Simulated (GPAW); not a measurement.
Records of electronic-structure calculations.

Dielectric function and optical constants of GaN. It takes space group F-43m (No. 216, cubic). Conventional cell: a = 4.507 Å, b = 4.507 Å, c = 4.507 Å, α = 90.00°, β = 90.00°, γ = 90.00°. Nearest to Ga lie 4 N at 1.95 Å. Nearest to N lie 4 Ga at 1.95 Å. Farther neighbours and most contacts between anions are not listed. The calculation used DFT, PBE, plane-wave PAW (GPAW data sets), scalar-relativistic, RPA, optical limit (and 2 further levels or steps) in GPAW 26.7.0, with response mesh 18×18×18, line width 0.2 eV, local field cutoff 60 eV, cutoff 500 eV, RPA kernel in one of its runs. The electronic dielectric constant ε∞, mean over x, y and z (by symmetry where fewer were run) (RPA) is 5.71, the main peak of Im epsilon, first axis is 7.15 eV and the centre of weight of the strongest loss peak in the window, first axis is 21.4 eV. It took 3 runs, 96 s in all on 1 thread of Arm Neoverse V1, shared host (the runs of this entry). At this level (PBE, RPA) GaN has ε∞ = 5.71 and n = 2.42 at 1550 nm, and Im ε peaks at 7.1 eV. On the mesh the gap is 1.71 eV and the least direct gap 1.71 eV. Excitons and phonon-assisted transitions are missing; PBE gaps are as a rule too small, which pulls the onset down and ε∞ up. Distinct maxima of Im ε, read by a parabola through the highest points, lie at 7.15 eV (7.7), 9.18 eV (5.5) and 11.71 eV (5.3).

```xyz
2
Lattice="0.0000 2.2535 2.2535 2.2535 0.0000 2.2535 2.2535 2.2535 0.0000" Properties=species:S:1:pos:R:3 pbc="T T T"
Ga    0.0000    0.0000    0.0000
N     1.1268    1.1268    1.1268
```

[Machine, clock and banner lines and Python warnings are left out of the logs.]

[Logs are printed without paths, hosts, clocks, repeated set-up lines and the standing remarks that a program may print on its own settings, such as how far it seeks lower states.]

[Hosts, paths, dates, database ids (printed as entryN), source tags and the programs' standing remarks are cut or masked in the printed files.]
